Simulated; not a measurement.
# V_Si in SiC (F-43m), charge −1, part 2 of 2

Wanted: the geometry of V_Si at charge −1 in SiC (F-43m), and the states that it brings. We take a cell of 64 host atoms with 1 Si taken out.

Plane-wave PAW DFT, PBE; relaxation and single points of a defect supercell at fixed charge in a uniform background.

So far: Set-up; Geometry, PBE.

### Step 3. Levels and charges at this geometry

Level of this step: plane-wave PAW DFT, PBE; single point of a charged defect supercell on the structure relaxed with PBE.

Defect states can disperse in a cell of this size, so the energy is taken again at a 2×2×2 shifted mesh, on the relaxed structure. This run also reports how far each state near the gap is spread, and the spin density at the nuclei.

The sampling is now a 2×2×2 shifted mesh.

The input, qm1_M3.point/input.yaml:

```yaml
crystal:
  checkpoint: "../qm1_M3.relax_smeared.run"
  host: checkpoint
total_charge: -1
basis:
  ecutwfc: 420
  xc_grid: 2
hamiltonian:
  xc: pbe
kpoints:
  mp_grid: { grid: [2, 2, 2], shift: [0.5, 0.5, 0.5] }
magnetization:
  spin_polarized: true
  initial_magnetization: 3
  spin_locking: { lock_magnetization: hard }
scf:
  occupations: { method: fermi_dirac, width: 0.01 }
  max_iter: 100
output:
  forces: true
  eigenvalues: true
  charged_corrections:
    epsilon: 7.0
    static_epsilon: 10.39
    defect_position: [0.5, 0.5, 0.5]
  eigenstates: { localisation: true }
  populations: true
  efg: {}
  band_densities: [{ bands: [v1, v1] }, { bands: [c1, c1] }]
  write_density: true
  write_potential: true
  volumetric_format: npy
checkpoint:
  read: "../qm1_M3.relax_smeared.run"
  write: "../qm1_M3.point.run"
  compress: false
  write_wavefunctions: false
  write_every: 100000
```

Launch:

```sh
$ dft run input.yaml --threads 4 --pin off --max-ram 9420MiB --backend cpu --events-out ev --progress --plain --runs-dir out
```

Numbers of over 12 decimals in the logs are rounded to 6 here.

Output:

```text
[...]
Warning: at least one further symmetry operation maps every atom of the structure, as the run holds it, onto an atom to within 2.35e-5 (fractional), and is not used: no operation is sought that the atoms, as the run holds them, miss by more than 2.00e-5, [...]
crystal.checkpoint: the structure is that of <dir>, a `relax` run, at its step 6: its result, under pbe at a charge of -1 e; 63 atoms read, 0 with a starting moment; crystal.structure_sha256 for this input is
[...]
Crystal: 63 atoms, lattice volume = 672.097 Å³
Basis set: ecut = 420 eV, 13205 PW (Γ), exchange–correlation on 120×120×120 points (8 copies of the dense FFT grid, shifted against one another)
Bands: 191, of which v1, the nominal top of the filled ones, is band 127 counted from 1 (126 counted from 0)
Symmetry: 1 space group operations
[...]
k-points: 4 of 8 (time reversal used)
[...]
Starting moments: Σ|m| = 3 μB on 63 of 63 sites; this step starts from the density that it was given
[...]
SCF iter   7: F=-27736.172795 eV  HF=-27736.172795 eV  |F-HF|=1.87e-9  |Δ(HF+E_count)|=   1.73e-7  Δρ=6.84e-7 (↑6.84e-7 ↓5.92e-7)  dr2=9.96e-9  dr2_m=5.86e-10  M=3.000 μB ∫|m|=3.184 μB  ethr=3.95e-11  ⟨swp⟩=8.4  Hψ=9706  notcnv=0
SCF 1 converged in 7 iterations: F = -27736.172795 eV  dr2 = 9.96e-9
[...]
SCF converged after 7 iterations
Stability checked in part: among states of this total moment the steps that led to this state did not find it unstable. No probe was made; neither looks for a lower state of another moment (fixed_total_moment; see scf.lower_state_search)
Magnetization: 3.0000 μB (128.0000 up, 125.0000 down)
Absolute magnetization: 3.1876 μB (∫|ρ↑−ρ↓|, with the PAW one-centre terms)
[...]
Per-site moments (μB) at R_I (Å): [(8.897382253480396e-5, 0.782187), (-0.000499492, 0.780996), (-0.000499398, 0.780979), [... 60 left out ...]
Free energy (F): -27736.172795 eV
[...]
Internal energy: -27736.172795 eV  (E = F + TS)
E sigma→0 (E₀):  -27736.172795 eV
Fermi energy:    9.751757 (↑ 10.387359, ↓ 9.494428) eV
[...]
--- Forces (eV/Å), atoms counted from 1 ---
  atom   1  Si    -0.00001451     0.00023676     0.00007684
  atom   2  Si     0.02126549    -0.00164179     0.00220359
  [... 5 atoms left out ...]
  atom   8  C      0.14329388     0.14466648    -0.14248083
  [... 18 atoms left out ...]
  atom  27  Si    -0.03676800     0.03702023    -0.02574094
  [... 3 atoms left out ...]
  atom  31  C      0.14362645    -0.14451602     0.14306585
  [... 10 atoms left out ...]
  atom  42  Si     0.02381868     0.03725947     0.03783554
  [... 1 atom left out ...]
  atom  44  Si     0.03730270     0.02360756     0.03649041
  [... 1 atom left out ...]
  atom  46  C     -0.14277210    -0.14362696    -0.14265046
  [... 6 atoms left out ...]
  atom  53  C     -0.14288684     0.14530257     0.14338532
  [... 3 atoms left out ...]
  atom  57  Si    -0.02694903     0.03704449    -0.03695319
  atom  58  Si     0.03769689     0.03689507     0.02384626
  atom  59  Si     0.03523156    -0.02652853    -0.03499528
  [... 4 atoms left out ...]
  max |Σ_I F_I| component: 1.11e-5 eV/Å
--- PAW observables at the nuclei: V_zz in 10²¹ V/m², potentials from the cell's mean, atoms counted from 1 ---
  [... 14 lines on atoms farther from the defect left out ...]
  atom   8  C  V_zz =    +2.216497   η = 0.0000   by run symmetry: allowed
            electrostatic potential = -418.279232 V   contact ρ = 868.172275 e/Å³   contact ρ_s (e/Å³): all electrons +0.594249, valence +0.921421
  [... 36 lines on atoms farther from the defect left out ...]
  atom  27  Si V_zz =    -1.857468   η = 0.3375   by run symmetry: allowed
[...]
atom  31  C  V_zz =    +2.216931   η = 0.0002   by run symmetry: allowed
[...]
atom  42  Si V_zz =    -1.858753   η = 0.3366   by run symmetry: allowed
[...]
atom  44  Si V_zz =    -1.857582   η = 0.3363   by run symmetry: allowed
[...]
atom  46  C  V_zz =    +2.215580   η = 0.0001   by run symmetry: allowed
[...]
atom  53  C  V_zz =    +2.217910   η = 0.0002   by run symmetry: allowed
[...]
atom  57  Si V_zz =    -1.856846   η = 0.3387   by run symmetry: allowed
[...]
atom  58  Si V_zz =    -1.858321   η = 0.3364   by run symmetry: allowed
[...]
atom  59  Si V_zz =    -1.854555   η = 0.3367   by run symmetry: allowed
[...]
--- Charged-cell corrections in eV (Makov–Payne, q = -1.000 e, ε = 7.000 of the electrons, 10.390 with the ions) ---
[...]
E_corr1          = +0.333159  (monopole, q²α_M/2εL)
  F Makov-Payne    = n/a  (the rows are of the electrons' constant alone; dft place-levels tells what screens the charge)
[...]
--- Band table (eV; the first three rows and the last of 8) ---
[...]
[... further k-points left out ...]
--- Löwdin populations: 63 sites ---
  site symbol       q [e]    m [muB]
     0     Si      2.9671     0.0000
     1     Si      2.9652    -0.0021
  [... 5 atoms left out ...]
     7      C      4.8466     0.6135
  [... 18 atoms left out ...]
    26     Si      2.9532    -0.0124
  [... 3 atoms left out ...]
    30      C      4.8465     0.6136
  [... 10 atoms left out ...]
    41     Si      2.9531    -0.0124
  [... 1 atom left out ...]
    43     Si      2.9531    -0.0124
  [... 1 atom left out ...]
    45      C      4.8467     0.6133
  [... 6 atoms left out ...]
    52      C      4.8464     0.6138
  [... 3 atoms left out ...]
    56     Si      2.9531    -0.0124
    57     Si      2.9531    -0.0124
    58     Si      2.9532    -0.0124
  [... 4 atoms left out ...]
  spilling = 0.010019 (of n_electrons = 253.000000)
--- Band densities, each state counted as filled ---
  window                                       electrons  max residual (eV)  cut levels
  bands: [v1, v1]                    1.000000 + 1.000000             1.2e-4           8
  bands: [c1, c1]                    1.000000 + 1.000000             1.2e-4           8
```

Elapsed: 63 s, on 4 threads of Arm Neoverse V2, shared host; peak memory 2.8 GiB; 4.1 min of CPU time.

In the SCF lines HF is the Harris–Foulkes energy and dr2 the Hartree energy of the density residual, in eV; the loop may stop once dr2 is under the threshold and the program's other checks hold. Hψ counts applications of the Hamiltonian.

Under PBE at a 2×2×2 shifted mesh the largest force component on this structure is 0.15 eV/Å, so it isn't at rest in these settings.

From eigenstates.tsv, first k-point; energies on the run's zero. The participation number counts the atoms that a state is spread over, of 63; bands count from 0.

| spin | band | energy (eV) | occupation | participation | largest share on | share |
| --- | --- | --- | --- | --- | --- | --- |
| down | 119 | 8.250 | 1.00 | 39.2 | C13 | 0.06 |
| down | 120 | 8.250 | 1.00 | 39.2 | C39 | 0.06 |
| down | 121 | 8.365 | 1.00 | 43.0 | C29 | 0.04 |
| down | 122 | 8.663 | 1.00 | 43.7 | C5 | 0.04 |
| down | 123 | 8.663 | 1.00 | 43.7 | C6 | 0.04 |
| down | 124 | 8.934 | 1.00 | 12.0 | C46 | 0.16 |
| down | 125 | 10.055 | 0.00 | 3.9 | C8 | 0.49 |
| down | 126 | 10.457 | 0.00 | 5.6 | C46 | 0.38 |
| down | 127 | 10.458 | 0.00 | 5.6 | C53 | 0.34 |
| down | 128 | 11.361 | 0.00 | 58.8 | Si4 | 0.03 |
| down | 129 | 11.361 | 0.00 | 58.8 | Si3 | 0.03 |
| up | 122 | 8.324 | 1.00 | 43.1 | C29 | 0.04 |
| up | 123 | 8.597 | 1.00 | 42.1 | C60 | 0.05 |
| up | 124 | 8.597 | 1.00 | 42.1 | C61 | 0.05 |
| up | 125 | 8.999 | 1.00 | 3.5 | C8 | 0.52 |
| up | 126 | 9.442 | 1.00 | 6.6 | C46 | 0.34 |
| up | 127 | 9.442 | 1.00 | 6.6 | C53 | 0.31 |
| up | 128 | 11.333 | 0.00 | 58.7 | Si4 | 0.03 |
| up | 129 | 11.333 | 0.00 | 58.7 | Si3 | 0.03 |
| up | 130 | 11.360 | 0.00 | 58.9 | Si1 | 0.03 |
| up | 131 | 12.637 | 0.00 | 56.6 | Si3 | 0.03 |
| up | 132 | 12.640 | 0.00 | 55.4 | Si49 | 0.03 |

Under PBE at the first k-point of a 2×2×2 shifted mesh, the highest filled state is spin up, spread over 7 of 63 atoms, and the lowest empty one, 0.61 eV above it, is spin down, spread over 4 of 63 atoms.

Löwdin populations of the atoms near the centre, and their excess over far atoms of the same element, which can also hold differences between inequivalent host sites (the log counts sites from 0):

| atom | distance from the centre (Å) | electrons | excess |
| --- | --- | --- | --- |
| C46 | 2.09 | 4.847 | -0.126 |
| C31 | 2.09 | 4.847 | -0.127 |
| C53 | 2.09 | 4.846 | -0.127 |
| C8 | 2.09 | 4.847 | -0.126 |
| Si58 | 3.08 | 2.953 | -0.013 |
| Si57 | 3.08 | 2.953 | -0.013 |
| Si42 | 3.08 | 2.953 | -0.013 |
| Si59 | 3.08 | 2.953 | -0.013 |

The largest moments in the atoms' spheres: C53 0.32, C31 0.32, C8 0.32, C46 0.32, C54 0.03, C55 0.03 μB.

Isotropic hyperfine couplings from the contact spin densities (Fermi contact term with core polarisation, no dipolar part), the largest:

| atom | isotope | distance from the centre (Å) | contact spin density (e/Å³) | A (MHz) |
| --- | --- | --- | --- | --- |
| C46 | 13C | 2.09 | 0.595 | 33.0 |
| C8 | 13C | 2.09 | 0.594 | 33.0 |
| C31 | 13C | 2.09 | 0.594 | 33.0 |
| C53 | 13C | 2.09 | 0.594 | 33.0 |
| Si50 | 29Si | 3.09 | -0.143 | 6.3 |
| Si51 | 29Si | 3.09 | -0.143 | 6.3 |
| Si59 | 29Si | 3.08 | -0.143 | 6.3 |
| Si27 | 29Si | 3.09 | -0.143 | 6.3 |
| Si57 | 29Si | 3.08 | -0.143 | 6.3 |
| Si12 | 29Si | 3.09 | -0.143 | 6.3 |

Spin density in the ac plane at fractional y = 0.500, through the centre, with atoms of Si within 0.45 Å of it.

Values in units of 1e-2 e/Å³, 13 rows by 16 columns, each cell a mean:
```
 0.1  0.1  0.0  0.0  0.0  0.0  0.0  0.0  0.0  0.0  0.0  0.0  0.0  0.0  0.1  0.1
 0.0  0.1  0.3  0.3  0.0  0.0  0.0  0.0  0.0  0.0  0.1  0.0  0.2  0.4  0.2  0.0
 0.0  0.1  0.4  0.4  0.0 -0.1  0.0  0.0  0.0  0.0 -0.1  0.0  0.2  0.5  0.2  0.0
 0.0  0.0  0.0  0.0 -0.1  0.0  0.4  0.3  0.3  0.4  0.1 -0.1  0.0  0.0  0.0  0.0
 0.0  0.0  0.1 -0.1  0.0  1.5  2.5  1.3  0.9  2.1  2.2  0.4 -0.2  0.0  0.1  0.0
 0.0  0.0  0.0  0.0  0.2  1.4  1.9  0.8  0.5  1.5  1.8  0.6  0.0  0.0  0.0  0.0
 0.0  0.0  0.0  0.0  0.2  0.8  0.9  0.2  0.0  0.7  0.9  0.4  0.0  0.0  0.0  0.0
 0.0  0.0  0.0  0.0  0.2  1.7  2.4  1.1  0.7  2.0  2.2  0.6 -0.1  0.0  0.0  0.0
 0.0  0.0  0.1 -0.1 -0.1  1.1  1.9  1.0  0.8  1.7  1.6  0.2 -0.2  0.0  0.0  0.0
 0.0  0.0  0.1  0.0  0.0 -0.2  0.1  0.1  0.1  0.1 -0.1 -0.1  0.0  0.1  0.0  0.0
 0.0  0.1  0.5  0.5  0.0  0.0  0.0  0.0  0.0  0.0  0.0  0.0  0.3  0.6  0.2  0.0
 0.1  0.1  0.2  0.2  0.0  0.0  0.0  0.0  0.0  0.0  0.1  0.0  0.1  0.2  0.1  0.1
 0.1  0.1  0.0  0.0  0.0  0.0  0.0  0.0  0.0  0.0  0.0  0.0  0.0  0.0  0.1  0.1
```
Columns run along a (8.8 Å), rows up along c (8.8 Å). Atoms in or near the plane, at fractional coordinates: Si at (0.00, 0.00), Si at (0.25, 0.25), Si at (0.00, 0.50), Si at (0.25, 0.75), Si at (0.50, 0.00), Si at (0.75, 0.25), Si at (0.75, 0.75).

Valence density in the ac plane at fractional y = 0.500, through the centre, with atoms of Si within 0.45 Å of it. It is the smooth field of the valence electrons, not physical close to the nuclei.

Ten even steps from '0' (0.03 e/Å³) to '9' (0.42 e/Å³), each cell a mean:
```
3686210125863487410014784
7997422246997898532235898
6787655567876778765567887
3457987897543346898898653
1236975797421125896698521
0136841376310014762267420
0136852586310014773378421
2347987896310024797798632
5577876664210013566678765
7997533332100012333346898
5896311111000001111124796
1575200000000000000013773
3685210000000000000014784
7997422221100001221235898
6787654443210013454567877
3457987885310014687798653
1236975796310014885598521
0136841376210014762167420
0136853586310124873378421
2347997897432236898798632
5577876787755567876678765
7997533357997898643346898
5896311136985698421124896
1585210025851277310013773
```
Columns run along a (8.8 Å), rows up along c (8.8 Å). Atoms in or near the plane, at fractional coordinates: Si at (0.00, 0.00), Si at (0.25, 0.25), Si at (0.00, 0.50), Si at (0.25, 0.75), Si at (0.50, 0.00), Si at (0.75, 0.25), Si at (0.75, 0.75).

Electrostatic potential energy in the ac plane at fractional y = 0.500, through the centre, with atoms of Si within 0.45 Å of it. With pseudopotentials it is smooth inside the atoms' cores, unlike the true potential.

Ten even steps from '0' (-54 eV) to '9' (15 eV), each cell a mean:
```
0268999998620147999999841
4689999999864478999999875
8899998899988889998899988
9999876789999999876678999
9998631368999999842248999
9998510048999999720027899
9998510158999999730037999
9998754579999999864468999
8999888899999999988889998
6789999999999999999999886
1478999999999999999999852
0158999999999999999999740
0268999999999999999999841
4689999999999999999999875
8889988999999999998899988
9999876789999999876678999
9998631368999999842248999
9998510048999999720027899
9998510158999999730037999
9999754578999999864468999
8999888889998899988889998
6789999999876688999999886
1478999998741258999999852
0158999998610037999999740
```
Columns run along a (8.8 Å; values clipped at the 3rd and 97th percentile), rows up along c (8.8 Å). Atoms in or near the plane, at fractional coordinates: Si at (0.00, 0.00), Si at (0.25, 0.25), Si at (0.00, 0.50), Si at (0.25, 0.75), Si at (0.50, 0.00), Si at (0.75, 0.25), Si at (0.75, 0.75).

### Step 4. One more run at this charge

A result that moves with a numerical setting isn't converged in it, so settings are changed against the first run's last step.

The input, qm1_M3.try0/input.yaml:

```yaml
crystal:
  lattice:
    - [8.75946076, 0.0, 0.0]
    - [0.0, 0.0, -8.75946076]
    - [0.0, 8.75946076, 0.0]
  atoms:
    - { symbol: Si, position: [-0.00022017, -3.272e-05, -0.00040706] }
    - { symbol: Si, position: [8.444e-05, 0.25002874, 0.24965823] }
[... 5 atom lines left out ...]
    - { symbol: C, position: [0.36210761, 0.36229745, 0.36190436] }
[... 18 atom lines left out ...]
    - { symbol: Si, position: [0.25063393, 0.49955841, 0.74874073] }
    - { symbol: Si, position: [0.25062706, 0.74911315, 0.49918746] }
[... 2 atom lines left out ...]
    - { symbol: C, position: [0.36209338, 0.63764702, 0.63728017] }
[... 10 atom lines left out ...]
    - { symbol: Si, position: [0.49938224, 0.25083181, 0.74873863] }
[... 1 atom line left out ...]
    - { symbol: Si, position: [0.74891524, 0.25082101, 0.49920627] }
[... 1 atom line left out ...]
    - { symbol: C, position: [0.63744389, 0.36230344, 0.6372675] }
[... 4 atom lines left out ...]
    - { symbol: Si, position: [0.74892826, 0.49954973, 0.25044754] }
[... 1 atom line left out ...]
    - { symbol: C, position: [0.63747233, 0.63766431, 0.36189065] }
[... 3 atom lines left out ...]
    - { symbol: Si, position: [0.50019231, 0.74910748, 0.74873414] }
    - { symbol: Si, position: [0.74892202, 0.50036247, 0.74873741] }
    - { symbol: Si, position: [0.74893992, 0.74912433, 0.49999654] }
[... 3 atom lines left out ...]
    - { symbol: C, position: [0.87479903, 0.874984, 0.8746079] }
  host:
    repeats: [2, 2, 2]
    atoms:
      - { symbol: Si, position: [0.0, 0.0, 0.0] }
      - { symbol: Si, position: [0.0, 0.5, 0.5] }
      # ... 6 more atoms of the perfect host
total_charge: -1
basis:
  ecutwfc: "58.8 Ry"
  xc_grid: 2
hamiltonian:
  xc: pbe
kpoints:
  mp_grid: { grid: [1, 1, 1] }
magnetization:
  spin_polarized: true
  initial_magnetization: 3
  spin_locking: { lock_magnetization: hard }
scf:
  occupations: { method: fermi_dirac, width: 0.01 }
  algorithm: density_mixing
  mixing: { preconditioner: kerker_dos }
  max_iter: 100
output:
  forces: true
  eigenvalues: true
  charged_corrections:
    epsilon: 7.0
    static_epsilon: 10.39
    defect_position: [0.5, 0.5, 0.5]
```

Output:

```text
[...]
Crystal: 63 atoms, lattice volume = 672.097 Å³
Basis set: ecut = 800.014756 eV, 34505 PW (Γ), exchange–correlation on 162×162×162 points (8 copies of the dense FFT grid, shifted against one another)
Bands: 191, of which v1, the nominal top of the filled ones, is band 127 counted from 1 (126 counted from 0)
Symmetry: 1 space group operations
[...]
k-points: 1
[...]
Starting moments: Σ|m| = 3 μB on 63 of 63 sites
[...]
spin=Collinear: DOS-adaptive Kerker preconditioning applied to the charge; magnetization (m = ρ↑ − ρ↓) channel mixes plain (no charge-response kernel on spin).
SCF iter   1: F=—  HF=-27786.278561 eV  |F-HF|=—  |Δ(HF+E_count)|=         —  Δρ=7.53e-2 (↑7.53e-2 ↓7.33e-2)  dr2=1.77e2  dr2_m=7.60e-1  M=3.000 μB ∫|m|=3.021 μB  β_m=0.30  ethr=3.10e-3  ⟨swp⟩=6.0  Hψ=1747  notcnv=0  defer=37
[...]
SCF iter  15: F=-27733.064181 eV  HF=-27733.064181 eV  |F-HF|=7.20e-10  |Δ(HF+E_count)|=   8.17e-9  Δρ=4.58e-7 (↑3.94e-7 ↓4.58e-7)  dr2=8.74e-10  dr2_m=9.58e-10  M=3.000 μB ∫|m|=3.220 μB  ethr=1.36e-11  ⟨swp⟩=3.5  Hψ=855  notcnv=0
SCF 1 converged in 15 iterations: F = -27733.064181 eV  dr2 = 8.74e-10
[...]
SCF converged after 15 iterations
[...]
Magnetization: 3.0000 μB (128.0000 up, 125.0000 down)
Absolute magnetization: 3.2249 μB (∫|ρ↑−ρ↓|, with the PAW one-centre terms)
[...]
Per-site moments (μB) at R_I (Å): [(0.000135704, 0.782187), (-0.000606424, 0.780996), (-0.00060631, 0.780979), [... 60 left out ...]
Free energy (F): -27733.064181 eV
[...]
Internal energy: -27733.064181 eV  (E = F + TS)
E sigma→0 (E₀):  -27733.064181 eV
Fermi energy:    10.003418 (↑ 10.004194, ↓ 9.683756) eV
[...]
--- Forces (eV/Å), atoms counted from 1 ---
  atom   1  Si     0.00000018     0.00024670     0.00009479
  atom   2  Si     0.00029320     0.00117293    -0.00060635
  [... 5 atoms left out ...]
  atom   8  C      0.00001893     0.00116597     0.00073214
  [... 18 atoms left out ...]
  atom  27  Si     0.00259395    -0.00235286    -0.00126475
  [... 3 atoms left out ...]
  atom  31  C      0.00028751    -0.00120105    -0.00019746
  [... 10 atoms left out ...]
  atom  42  Si    -0.00083659    -0.00206439    -0.00146804
  [... 1 atom left out ...]
  atom  44  Si    -0.00198002    -0.00115764    -0.00285226
  [... 1 atom left out ...]
  atom  46  C      0.00057259    -0.00012061     0.00068131
  [... 6 atoms left out ...]
  atom  53  C      0.00034421     0.00202179     0.00009308
  [... 3 atoms left out ...]
  atom  57  Si    -0.00242036    -0.00231297     0.00238797
  atom  58  Si    -0.00165514    -0.00246377    -0.00086636
  atom  59  Si    -0.00420879    -0.00210902     0.00440457
  [... 4 atoms left out ...]
  max |Σ_I F_I| component: 3.63e-6 eV/Å
[...]
E_corr1          = +0.333159  (monopole, q²α_M/2εL)
[...]
--- Band table (eV) ---
[...]
```

Wall time 25 s (4 threads); peak memory 2.2 GiB; 98 s of CPU time.

The change under test: scf.algorithm = "density_mixing", basis.ecutwfc = "58.8 Ry" (was 420) and scf.mixing.preconditioner = "kerker_dos". Keys that steer the run, such as step limits, occupations and the start, can differ too, as the input shows.

The energy moves by -0.104 eV against the sound run on this structure.

From the caveats of place-levels on the PBE run of this state at a 2×2×2 shifted mesh, each cut to its opening words:

- charge −1 (3 μB): it parts from the run at its places by a charge that spreads by about 1.7 Å along one vector (1.5 Å or more is wide), by the spins about the atoms, where the [...]

### Step 5. Outcome

```json
{
  "charge": "−1",
  "total moment": "3.00 μB, locked in the input",
  "energy gained in the first finished relaxation of this state as set up": "2.55 eV, from the randomly displaced start",
  "largest displacement from the ideal sites": "0.19 Å",
  "atoms nearest to the centre": "C 2.09, C 2.09, C 2.09, C 2.09, Si 3.08, Si 3.08, Si 3.08, Si 3.08, Si 3.09, Si 3.09, Si 3.09, Si 3.09, Si 3.09, Si 3.09 Å",
  "correction by place-levels, image charge and alignment (PBE)": "0.54 eV",
  "highest filled state at the first k-point": "spin up, spread over 7 of 63 atoms",
  "lowest empty state at the first k-point": "0.61 eV above it, spin down, spread over 4 of 63 atoms",
  "largest contact hyperfine coupling": "33 MHz (13C, C46)"
}
```

At charge −1 the cell relaxes by 2.55 eV from its start (a figure that depends in part on that start) in its first finished relaxation; after the last one (PBE) atoms stand up to 0.19 Å from the ideal sites; at the first k-point the highest filled state is spread over 7 of 63 atoms and the lowest empty one lies 0.61 eV above it. place-levels (PBE) holds charge −1 at 3 μB, and puts (0/−1) at 0.69 eV above the valence top, with a gap of 1.37 eV. The energy fell by 2.548 eV from the randomly displaced start; against the sites as typed, C53 ends farthest off, by 0.19 Å, once the mean shift is taken out. Against a neutral run at the same places, place-levels reads the difference in charge as wide (1.68 Å where it is widest against the cell, wide from 1.52 Å); the carrier so read can be that of either run. Limits: the images are only 8.8 Å apart; PBE makes the gap too small and tends to spread out bound carriers; force components of up to 0.15 eV/Å remain in a run at the final settings.

[Logs are printed without paths, hosts, clocks, repeated set-up lines and the standing remarks that a program may print on its own settings, such as how far it seeks lower states.]

[Hosts, paths, dates, database ids (printed as entryN), source tags and the programs' standing remarks are cut or masked in the printed files.]

[A defect's name tells the site on which it was built; relaxed atoms can leave that site.]

[For some hosts the program warned that the k-mesh of the response run may be too coarse for force constants and the static dielectric constant; such warnings are not shown here.]
